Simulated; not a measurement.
# C (Fd-3m): Zn_C, q = 0

How does the lattice of C (Fd-3m) respond to Zn_C at charge 0, and which states lie at the filling edge? The model is a cell of 128 host atoms with 1 C taken out and 1 Zn put in.

Calculated with an electronic-structure code; plane-wave PAW DFT, PBEsol; relaxation and single points of a defect supercell.

## 1. Starting point

The cell holds 128 atoms: 127 C and 1 Zn. Its edges and angles: a = 10.052 Å, b = 10.052 Å, c = 10.052 Å, α = 60.0°, β = 60.0°, γ = 60.0°. It derives from C (space group Fd-3m). Nearest the centre at fractional (0.500, 0.500, 0.500): Zn85 at 0.00 Å, C86 at 1.54 Å, C54 at 1.54 Å, C78 at 1.54 Å, C84 at 1.54 Å, C53 at 2.51 Å, C55 at 2.51 Å, C83 at 2.51 Å.

Known beforehand: the electronic dielectric constant, 5.87, and the static one, 5.87, from a response run on this crystal (DFPT, PBEsol) at that run's own cell.

The cell's shortest repeat is 10.1 Å.

The total moment is held at 2 μB.

## 2. Relaxation, PBEsol

Each atom starts 0.05 Å or so off its site in a random direction: a symmetric start keeps its symmetry, and would miss off-centre moves and Jahn–Teller distortions. Forces are taken at one point at (¼, ¼, ¼). The moment is locked at 2 μB to get this spin state; other moments, where tried, are runs of their own.

The input, q0_M2.relax/input.yaml:

```yaml
crystal:
  lattice:
    - [0.0, 1.77688093, 1.77688093]
    - [1.77688093, 0.0, 1.77688093]
    - [1.77688093, 1.77688093, 0.0]
  atoms:
    - { symbol: C, position: [0.0, 0.0, 0.0] }
    - { symbol: C, position: [0.25, 0.25, 0.25] }
  supercell: [4, 4, 4]
  defects: [{ substitution: { at: 84, symbol: Zn } }]
basis:
  ecutwfc: 420
  xc_grid: 2
hamiltonian:
  xc: pbesol
  pseudopotentials: { kind: paw, paw: { folder: soft_1 }, xc_functional: pbe }
kpoints:
  mp_grid: { grid: [1, 1, 1], shift: [0.25, 0.25, 0.25] }
magnetization:
  spin_polarized: true
  initial_magnetization: 2
  spin_locking: { lock_magnetization: hard }
scf:
  occupations: { method: fixed }
  max_iter: 80
output:
  forces: true
  charged_corrections: { epsilon: 5.87, static_epsilon: 5.87 }
relax:
  f_tol: 0.02
  max_steps: 80
  random_displacement: { amplitude: 0.05, seed: 9098 }
checkpoint:
  write: "../q0_M2.relax.run"
  compress: false
  write_wavefunctions: true
  write_every: 100000
```

Started as:

```bash
dft run input.yaml --threads 4 --pin off --max-ram 15073MiB --backend cpu --events-out ev --progress --plain --runs-dir out
```

Numbers of over 12 decimals in the logs are rounded to 6 here.

The program printed:

```text
[... repeated set-up lines and file paths are left out, and long positions are rounded to six places ...]
Engine: dft, aarch64-unknown-linux-gnu
Pseudopotentials: kind: paw
Pseudopotential: C, paw, valence charge 4, recommended cutoff 420 eV (normal), soft_1/C.paw
Pseudopotential: Zn, paw, valence charge 12, recommended cutoff 420 eV (normal), soft_1/Zn.paw
Functional definition: PBEsol
  exchange = pbesol_x
  correlation = pbesol_c
Crystal: 128 atoms, lattice volume = 718.100 Å³
Basis set: ecut = 420 eV, 14163 PW (Γ), exchange–correlation on 144×144×144 points (8 copies of the dense FFT grid, shifted against one another)
Bands: 389, of which v1, the nominal top of the filled ones, is band 260 counted from 1 (259 counted from 0)
Symmetry: 1 space group operations
k-points: 1
Non-local potential: C, projectors of the file, l = 0: 2, l = 1: 2, l = 2: 1
Non-local potential: Zn, projectors of the file, l = 0: 2, l = 1: 2, l = 2: 3, l = 3: 1
PAW form: soft (Blöchl's): semilocal exchange-correlation on the pseudo side does not see the compensation charge
PAW frozen core: C, regenerated for the run's functional, and the local potential with it (the file was generated under x = pbe(κ = 0.804, μ = 0.219515), c = pbe(β = 0.066725))
PAW frozen core: Zn, regenerated for the run's functional, and the local potential with it (the file was generated under x = pbe(κ = 0.804, μ = 0.219515), c = pbe(β = 0.066725))
PAW one-centre angular grid: C, 110 points (default); XC on 64 Gauss nodes
PAW one-centre angular grid: Zn, 590 points (default); XC on 64 Gauss nodes
Initial density: superposition of atomic densities (chi_scale 0.1, normalization cell, long waves kept (reshape's long-wave potential 0.37 eV rms))
Starting moments: Σ|m| = 2 μB on 128 of 128 sites
Initial wavefunctions: pseudopotential atomic-orbital guess
Functional: x = pbesol(κ = 0.804, μ = 0.123457), c = pbesol(β = 0.046)
SCF iter   1: F=—  HF=-34622.517998 eV  |F-HF|=—  |Δ(HF+E_count)|=         —  Δρ=7.27e-2 (↑7.27e-2 ↓7.10e-2)  dr2=1.29e2  dr2_m=1.62e-2  M=2.000 μB ∫|m|=2.001 μB  β_m=0.30  ethr=3.10e-3  ⟨swp⟩=6.0  Hψ=3064  notcnv=0  defer=242
preconditioner: auto → Resta (q_TF=auto, 2.585 Å⁻¹)  ε∞=4.4  [insulator: Δε(μ)=0.353 eV  Ē_g=17.250 eV  n_scr=180 (ndim 8)  ℏωp=31.6 eV  f_vac=0.000  ε∞_Penn≈4.4]
spin=Collinear: Resta preconditioning applied to the charge; magnetization (m = ρ↑ − ρ↓) channel mixes plain (no charge-response kernel on spin).
SCF iter   2: F=—  HF=-34600.687068 eV  |F-HF|=—  |Δ(HF+E_count)|=    2.18e1  Δρ=5.18e-2 (↑5.18e-2 ↓5.10e-2)  dr2=5.62e1  dr2_m=2.09e-1  M=2.000 μB ∫|m|=2.009 μB  β_m=0.60  ethr=3.10e-3  ⟨swp⟩=3.5  Hψ=1137  notcnv=0  defer=250
SCF iter   3: F=—  HF=-34582.659872 eV  |F-HF|=—  |Δ(HF+E_count)|=    1.80e1  Δρ=2.45e-2 (↑1.76e-2 ↓2.45e-2)  dr2=1.23e1  dr2_m=1.45e-1  M=2.000 μB ∫|m|=2.031 μB  β_m=0.53  ethr=3.10e-3  ⟨swp⟩=3.5  Hψ=1478  notcnv=0  defer=247
SCF iter   4: F=—  HF=-34579.694317 eV  |F-HF|=—  |Δ(HF+E_count)|=    2.97e0  Δρ=7.57e-3 (↑5.12e-3 ↓7.57e-3)  dr2=7.65e-1  dr2_m=4.13e-2  M=2.000 μB ∫|m|=2.070 μB  β_m=0.51  ethr=2.36e-3  ⟨swp⟩=5.0  Hψ=1231  notcnv=0  defer=253
SCF iter   5: F=—  HF=-34579.698070 eV  |F-HF|=—  |Δ(HF+E_count)|=   3.75e-3  Δρ=4.07e-3 (↑2.31e-3 ↓4.07e-3)  dr2=2.15e-1  dr2_m=1.63e-2  M=2.000 μB ∫|m|=2.064 μB  β_m=0.49  ethr=1.47e-4  ⟨swp⟩=3.5  Hψ=1221  notcnv=0  defer=254
SCF iter   6: F=—  HF=-34579.707421 eV  |F-HF|=—  |Δ(HF+E_count)|=   9.35e-3  Δρ=1.67e-3 (↑1.50e-3 ↓1.67e-3)  dr2=3.01e-2  dr2_m=1.61e-3  M=2.000 μB ∫|m|=2.061 μB  β_m=0.66  ethr=4.13e-5  ⟨swp⟩=3.0  Hψ=915  notcnv=0  defer=254
SCF iter   7: F=—  HF=-34579.733452 eV  |F-HF|=—  |Δ(HF+E_count)|=   2.60e-2  Δρ=1.19e-3 (↑4.72e-4 ↓1.19e-3)  dr2=1.89e-2  dr2_m=1.59e-3  M=2.000 μB ∫|m|=2.059 μB  β_m=0.55  ethr=5.80e-6  ⟨swp⟩=4.0  Hψ=1143  notcnv=0  defer=254
SCF iter   8: F=—  HF=-34579.733146 eV  |F-HF|=—  |Δ(HF+E_count)|=   3.07e-4  Δρ=2.93e-4 (↑1.42e-4 ↓2.93e-4)  dr2=1.21e-3  dr2_m=9.03e-5  M=2.000 μB ∫|m|=2.059 μB  β_m=0.60  ethr=3.63e-6  ⟨swp⟩=3.0  Hψ=949  notcnv=0  defer=254
SCF iter   9: F=—  HF=-34579.732496 eV  |F-HF|=—  |Δ(HF+E_count)|=   6.49e-4  Δρ=1.96e-4 (↑5.46e-5 ↓1.96e-4)  dr2=3.72e-4  dr2_m=6.05e-5  M=2.000 μB ∫|m|=2.059 μB  β_m=0.63  ethr=2.32e-7  ⟨swp⟩=3.5  Hψ=1176  notcnv=0  defer=253
SCF iter  10: F=—  HF=-34579.732521 eV  |F-HF|=—  |Δ(HF+E_count)|=   2.42e-5  Δρ=8.73e-5 (↑2.54e-5 ↓8.73e-5)  dr2=8.59e-5  dr2_m=1.14e-5  M=2.000 μB ∫|m|=2.059 μB  β_m=0.76  ethr=7.15e-8  ⟨swp⟩=2.5  Hψ=713  notcnv=0  defer=253
SCF iter  11: F=—  HF=-34579.732527 eV  |F-HF|=—  |Δ(HF+E_count)|=   6.18e-6  Δρ=1.54e-5 (↑8.79e-6 ↓1.54e-5)  dr2=2.47e-6  dr2_m=2.38e-7  M=2.000 μB ∫|m|=2.059 μB  β_m=0.83  ethr=1.92e-9  ⟨swp⟩=4.0  Hψ=2719  notcnv=0
SCF iter  12: F=-34579.732527 eV  HF=-34579.732527 eV  |F-HF|=1.58e-7  |Δ(HF+E_count)|=   5.78e-7  Δρ=5.02e-6 (↑3.35e-6 ↓5.02e-6)  dr2=2.81e-7  dr2_m=1.77e-8  M=2.000 μB ∫|m|=2.059 μB  ethr=4.76e-10  ⟨swp⟩=4.0  Hψ=1708  notcnv=0
SCF 1 converged in 12 iterations: F = -34579.732527 eV  dr2 = 2.81e-7
  greatest PAW one-centre occupation: 0.985 electrons in one spin orbital (limit 2), on the Zn atom at site 84 (counted from 0), in its partial waves of l = 2
relax step   1: F+E_penalty+E_count = -34579.73252716 eV  Δ(F+E_penalty+E_count) = +0.000e0 eV  max|allowed force component| = 1.341e1 eV/Å  Δτ_max = 0.0000 Å  (12 SCF iters, dr2 threshold 1.00e-5 eV, accepted)
[... the SCF cycles and remarks between the steps are left out from here to the last step ...]
relax step   2: F+E_penalty+E_count = -34590.88260842 eV  Δ(F+E_penalty+E_count) = -1.115e1 eV  max|allowed force component| = 5.644e0 eV/Å  Δτ_max = 0.1419 Å  (7 SCF iters, dr2 threshold 1.00e-4 eV, accepted)
relax step   3: F+E_penalty+E_count = -34593.90991835 eV  Δ(F+E_penalty+E_count) = -3.027e0 eV  max|allowed force component| = 1.598e0 eV/Å  Δτ_max = 0.1509 Å  (7 SCF iters, dr2 threshold 1.00e-4 eV, accepted)
relax step   4: F+E_penalty+E_count = -34593.98609087 eV  Δ(F+E_penalty+E_count) = -7.617e-2 eV  max|allowed force component| = 5.622e-1 eV/Å  Δτ_max = 0.1290 Å  (7 SCF iters, dr2 threshold 1.00e-4 eV, accepted)
relax step   5: F+E_penalty+E_count = -34594.04444392 eV  Δ(F+E_penalty+E_count) = -5.835e-2 eV  max|allowed force component| = 1.157e-1 eV/Å  Δτ_max = 0.0338 Å  (6 SCF iters, dr2 threshold 2.53e-5 eV, accepted)
relax step   6: F+E_penalty+E_count = -34594.04618448 eV  Δ(F+E_penalty+E_count) = -1.741e-3 eV  max|allowed force component| = 5.453e-2 eV/Å  Δτ_max = 0.0029 Å  (5 SCF iters, dr2 threshold 8.37e-7 eV, accepted)
relax step   7: F+E_penalty+E_count = -34594.04649794 eV  Δ(F+E_penalty+E_count) = -3.135e-4 eV  max|allowed force component| = 2.795e-2 eV/Å  Δτ_max = 0.0027 Å  (7 SCF iters, accepted)
SCF iter   1: F=—  HF=-34594.047541 eV  |F-HF|=—  |Δ(HF+E_count)|=         —  Δρ=2.62e-4 (↑1.20e-4 ↓2.62e-4)  dr2=1.02e-3  dr2_m=8.64e-5  M=2.000 μB ∫|m|=2.135 μB  β_m=0.30  ethr=1.49e-6  ⟨swp⟩=5.5  Hψ=1477  notcnv=0  defer=254
SCF iter   2: F=—  HF=-34594.047408 eV  |F-HF|=—  |Δ(HF+E_count)|=   1.33e-4  Δρ=1.47e-4 (↑8.38e-5 ↓1.47e-4)  dr2=2.66e-4  dr2_m=3.04e-5  M=2.000 μB ∫|m|=2.135 μB  β_m=0.47  ethr=1.97e-7  ⟨swp⟩=2.0  Hψ=843  notcnv=0  defer=241
SCF iter   3: F=—  HF=-34594.047360 eV  |F-HF|=—  |Δ(HF+E_count)|=   4.77e-5  Δρ=3.93e-5 (↑3.10e-5 ↓3.93e-5)  dr2=1.42e-5  dr2_m=2.69e-6  M=2.000 μB ∫|m|=2.135 μB  β_m=0.62  ethr=5.11e-8  ⟨swp⟩=2.5  Hψ=888  notcnv=0  defer=241
SCF iter   4: F=—  HF=-34594.046663 eV  |F-HF|=—  |Δ(HF+E_count)|=   6.97e-4  Δρ=6.21e-6 (↑6.21e-6 ↓5.95e-6)  dr2=4.30e-7  dr2_m=7.63e-8  M=2.000 μB ∫|m|=2.135 μB  β_m=0.67  ethr=2.73e-9  ⟨swp⟩=3.0  Hψ=1048  notcnv=0  defer=241
SCF iter   5: F=—  HF=-34594.046663 eV  |F-HF|=—  |Δ(HF+E_count)|=   6.15e-8  Δρ=4.29e-6 (↑3.33e-6 ↓4.29e-6)  dr2=2.02e-7  dr2_m=1.67e-8  M=2.000 μB ∫|m|=2.135 μB  β_m=0.59  ethr=1.92e-11  ⟨swp⟩=5.0  Hψ=2367  notcnv=0
iter 6 did not close the SCF: its close was put off for a magnetic moment that had not settled (scf_convergence_deferred on its scf_iter line)
SCF iter   6: F=-34594.046663 eV  HF=-34594.046663 eV  |F-HF|=1.73e-8  |Δ(HF+E_count)|=   4.95e-8  Δρ=1.60e-6 (↑1.13e-6 ↓1.60e-6)  dr2=2.73e-8  dr2_m=4.47e-9  M=2.000 μB ∫|m|=2.135 μB  β_m=0.62  ethr=1.92e-11  ⟨swp⟩=5.0  Hψ=2085  notcnv=0
SCF iter   7: F=-34594.046663 eV  HF=-34594.046663 eV  |F-HF|=1.75e-10  |Δ(HF+E_count)|=   1.13e-9  Δρ=3.25e-7 (↑2.92e-7 ↓3.25e-7)  dr2=1.14e-9  dr2_m=2.60e-10  M=2.000 μB ∫|m|=2.135 μB  ethr=5.25e-12  ⟨swp⟩=2.0  Hψ=1929  notcnv=0
SCF 8 converged in 7 iterations: F = -34594.046663 eV  dr2 = 1.14e-9
relax step   8: F+E_penalty+E_count = -34594.04666324 eV  Δ(F+E_penalty+E_count) = -1.653e-4 eV  max|allowed force component| = 1.501e-2 eV/Å  Δτ_max = 0.0031 Å  (7 SCF iters, accepted)
NSCF: frozen V_eff on 1 k-points
the band table was solved once a step of the walk had ended and its energy, with any forces and stress, was formed, with the checks that follow a solve (3536 applications of the Hamiltonian). They found nothing against the state; [...]
SCF converged after 7 iterations
Stability checked in part: among states of this total moment the steps that led to this state did not find it unstable. No probe was made; neither looks for a lower state of another moment (fixed_total_moment; see scf.lower_state_search)
Magnetization: 2.0000 μB (261.0000 up, 259.0000 down)
Absolute magnetization: 2.1409 μB (∫|ρ↑−ρ↓|, with the PAW one-centre terms)
Spin contamination: 0.0031 ħ² per cell (⟨S²⟩ above its minimum at these occupations)
Per-site moments (μB) at R_I (Å): [(-2.2053237822413998e-5, 0.634328), (0.00118067, 0.634172), (-0.00017603, 0.633939), [... 125 left out ...]
Free energy (F): -34594.046663 eV
Harris-Foulkes:  -34594.046663 eV  (|F-HF|=1.75e-10)
Internal energy: -34594.046663 eV  (E = F + TS)
E sigma→0 (E₀):  -34594.046663 eV
Fermi energy:    14.597958 (↑ 14.471395, ↓ 14.597958) eV
--- Per-component energies (eV) ---
  E_band       = 2415.335524
  E_kinetic    = 11634.777850
  E_local      = -8832.728763  (includes V_loc(G=0)·N_el)
  E_nonlocal   = 3739.126955
  E_hartree    = 2411.645264
  E_xc         = -6118.030797
  E_vxc        = -7535.415461  (∫ρ·V_xc dr)
  E_paw        = -14064.188896  (= ΣΔE_a)
  E_vpaw       = -1413.718330  (= ΣTr[D̂ρ^β])
  E_aug_tail   = 0.002340  (compensation charges beyond the density's cutoff)
  E_ewald      = -23368.127733
  E_core_change = 3.477118  (= ΣΔE_core)
  E_smearing   = -0.000000  (= −TS)
  E_closure    = -0.000000  (closes the sum)
  Σ components = -34594.046663   (vs F -34594.046663, Δ=0.00e0)
--- Forces (eV/Å), atoms counted from 1 ---
  atom   1  C     -0.00035191     0.00054687     0.00056527
  atom   2  C      0.00021945    -0.00034094    -0.00052374
  [... 50 atoms left out ...]
  atom  53  C      0.00416498    -0.00853002    -0.00908660
  atom  54  C     -0.01381040     0.00946104     0.00882236
  atom  55  C      0.00564422    -0.00558797    -0.00716398
  [... 5 atoms left out ...]
  atom  61  C      0.00645871    -0.00784879    -0.00661980
  [... 16 atoms left out ...]
  atom  78  C      0.00404713     0.00781757     0.00051212
  atom  79  C      0.00109978    -0.00099896     0.00019647
  [... 4 atoms left out ...]
  atom  84  C      0.00250347     0.00019139     0.00346312
  atom  85  Zn     0.00235248    -0.00451282     0.00044674
  atom  86  C     -0.00088442     0.01500704     0.00833962
  atom  87  C     -0.00331174    -0.00408188    -0.00800293
  [... 41 atoms left out ...]
  max |Σ_I F_I| component: 7.66e-6 eV/Å
--- Band table (eV) ---
  k-point 0 ↑: bands = ["-7.9555", "-7.0890", "-6.5586", "-6.5582", [... 381 left out ...] "24.5767", "24.6039", "24.6060", "24.6574"]
  k-point 0 ↓: bands = ["-7.9370", "-7.0722", "-6.5338", "-6.5336", [... 381 left out ...] "24.5971", "24.6217", "24.6471", "24.6790"]
--- Relaxed structure (8 steps of the walk, 8 accepted, 0 SCFs on fresh bases) ---
  F+E_penalty+E_count = -34594.04666324 eV   max|allowed force component| = 1.501e-2 eV/Å
  atoms:
    - { symbol: C, position: [-0.000320, -0.000313, 0.000185] }
    - { symbol: C, position: [0.062232, 0.062222, 0.062724] }
    [... 50 atoms left out ...]
    - { symbol: C, position: [0.244913, 0.500333, 0.500847] }
    - { symbol: C, position: [0.280861, 0.571382, 0.571894] }
    - { symbol: C, position: [0.246700, 0.500151, 0.752185] }
    [... 5 atoms left out ...]
    - { symbol: C, position: [0.246722, 0.751669, 0.500655] }
    [... 16 atoms left out ...]
    - { symbol: C, position: [0.571303, 0.280869, 0.571749] }
    - { symbol: C, position: [0.500156, 0.246661, 0.752134] }
    [... 4 atoms left out ...]
    - { symbol: C, position: [0.571340, 0.571275, 0.281404] }
    - { symbol: Zn, position: [0.501481, 0.501266, 0.501894] }
    - { symbol: C, position: [0.572735, 0.573006, 0.573393] }
    - { symbol: C, position: [0.501861, 0.501924, 0.753287] }
    [... 41 atoms left out ...]
```

Wall time 4.9 min (4 threads of Arm Neoverse V1, shared host); peak memory 3.3 GiB; 19 min of CPU time.

Step by step:

| step | energy less that of the first step (eV) | largest force component (eV/Å) |
| --- | --- | --- |
| 1 | 0.0000 | 13.4059 |
| 2 | -11.1501 | 5.6439 |
| 3 | -14.1774 | 1.5977 |
| 4 | -14.2536 | 0.5622 |
| 5 | -14.3119 | 0.1157 |
| 6 | -14.3137 | 0.0545 |
| 7 | -14.3140 | 0.0280 |
| 8 | -14.3141 | 0.0150 |

The atoms that moved most (Å, from the sites as typed, ahead of the random displacement, the mean shift of all atoms taken out):

| atom | dx | dy | dz | length |
| --- | --- | --- | --- | --- |
| C86 | 0.152 | 0.150 | 0.151 | 0.262 |
| C78 | -0.159 | 0.128 | -0.159 | 0.259 |
| C54 | 0.130 | -0.158 | -0.158 | 0.259 |
| C84 | -0.159 | -0.158 | 0.129 | 0.258 |
| C93 | 0.037 | 0.030 | 0.037 | 0.061 |
| C87 | 0.037 | 0.037 | 0.030 | 0.060 |
| C117 | 0.030 | 0.036 | 0.036 | 0.060 |
| C77 | -0.032 | 0.009 | -0.031 | 0.045 |

The largest force component ends at 0.0150 eV/Å, within the tolerance of 0.02 eV/Å. The energy fell by 14.31 eV, counted from the randomly displaced start.

Neighbours of Zn85 at the end:

| atom | distance (Å) |
| --- | --- |
| C86 | 1.760 |
| C78 | 1.810 |
| C84 | 1.811 |
| C54 | 1.812 |
| C117 | 2.531 |
| C87 | 2.532 |
| C93 | 2.533 |
| C109 | 2.538 |
| C79 | 2.538 |
| C115 | 2.538 |
| C55 | 2.539 |
| C91 | 2.539 |
| C61 | 2.539 |
| C53 | 2.589 |
| C83 | 2.590 |
| C77 | 2.590 |

(Continued in part 2 of 2.)

[Logs are printed without paths, hosts, clocks, repeated set-up lines and the standing remarks that a program may print on its own settings, such as how far it seeks lower states.]

[Hosts, paths, dates, database ids (printed as entryN), source tags and the programs' standing remarks are cut or masked in the printed files.]

[A defect's name tells the site on which it was built; relaxed atoms can leave that site.]

[For some hosts the program warned that the k-mesh of the response run may be too coarse for force constants and the static dielectric constant; such warnings are not shown here.]
